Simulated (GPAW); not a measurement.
CdF2 (Fm-3m), treated twice.

```cif
data_structure
_symmetry_space_group_name_H-M 'P 1'
_symmetry_Int_Tables_number 1
_cell_length_a 3.8099
_cell_length_b 3.8099
_cell_length_c 3.8099
_cell_angle_alpha 60.000
_cell_angle_beta 60.000
_cell_angle_gamma 60.000
_cell_volume 39.10
loop_
_atom_site_label
_atom_site_type_symbol
_atom_site_fract_x
_atom_site_fract_y
_atom_site_fract_z
_atom_site_occupancy
Cd1 Cd 0.00000 0.00000 0.00000 1
F2 F 0.25000 0.25000 0.25000 1
F3 F 0.75000 0.75000 0.75000 1
```

The cell and positions come from the Crystallography Open Database and are kept as given unless a step says otherwise.

The first (GPAW, G0W0 on PBE, PAW, 6×6×6 mesh, 205 bands, screening to 175 eV, Godby-Needs plasmon pole) moved the gap on the mesh from 3.09 eV to 5.47 eV.

Q: What gap does the second give (GPAW, G0W0 with rALDA vertex on PBE, PAW, 6×6×6 mesh, 95 bands, screening to 105 eV, Godby-Needs plasmon pole)?

5.61 eV, that is +0.15 eV from the first. 

These stock PAW sets were not made for GW.

In the G0W0 with rALDA vertex run levels were corrected at 2 k points alone, so a gap called «on the mesh» is the least over those, and an edge elsewhere would be missed.

Wall times in the study that this comes from, which may hold more runs than are used here (GPAW, PBE, CdF2, 3 atoms, k-mesh 6×6×6, cutoff 600 eV), all on 4 MPI ranks of Arm Neoverse V1, shared host:

| run | bands | screening cutoff | frequencies | wall time |
| --- | --- | --- | --- | --- |
| states at fixed density | 215 | – | – | 18 s |
| GW | 205 | 175 eV | plasmon pole | 17 min |
| GW | 95 | 105 eV | plasmon pole | 3.7 min |

Each time is that of one step. Some steps read the files of earlier runs, which need not all be listed here.

[Paths, hosts, dates, memory and timing lines, banners, echoed tables and standing remarks are left out of the program output.]

[Logs are printed without paths, hosts, clocks, repeated set-up lines and the standing remarks that a program may print on its own settings, such as how far it seeks lower states.]

[Runs of the session that timed out or met a known fault of the program may be left out.]

[Hosts, paths, dates, database ids (printed as entryN), source tags and the programs' standing remarks are cut or masked in the printed files.]
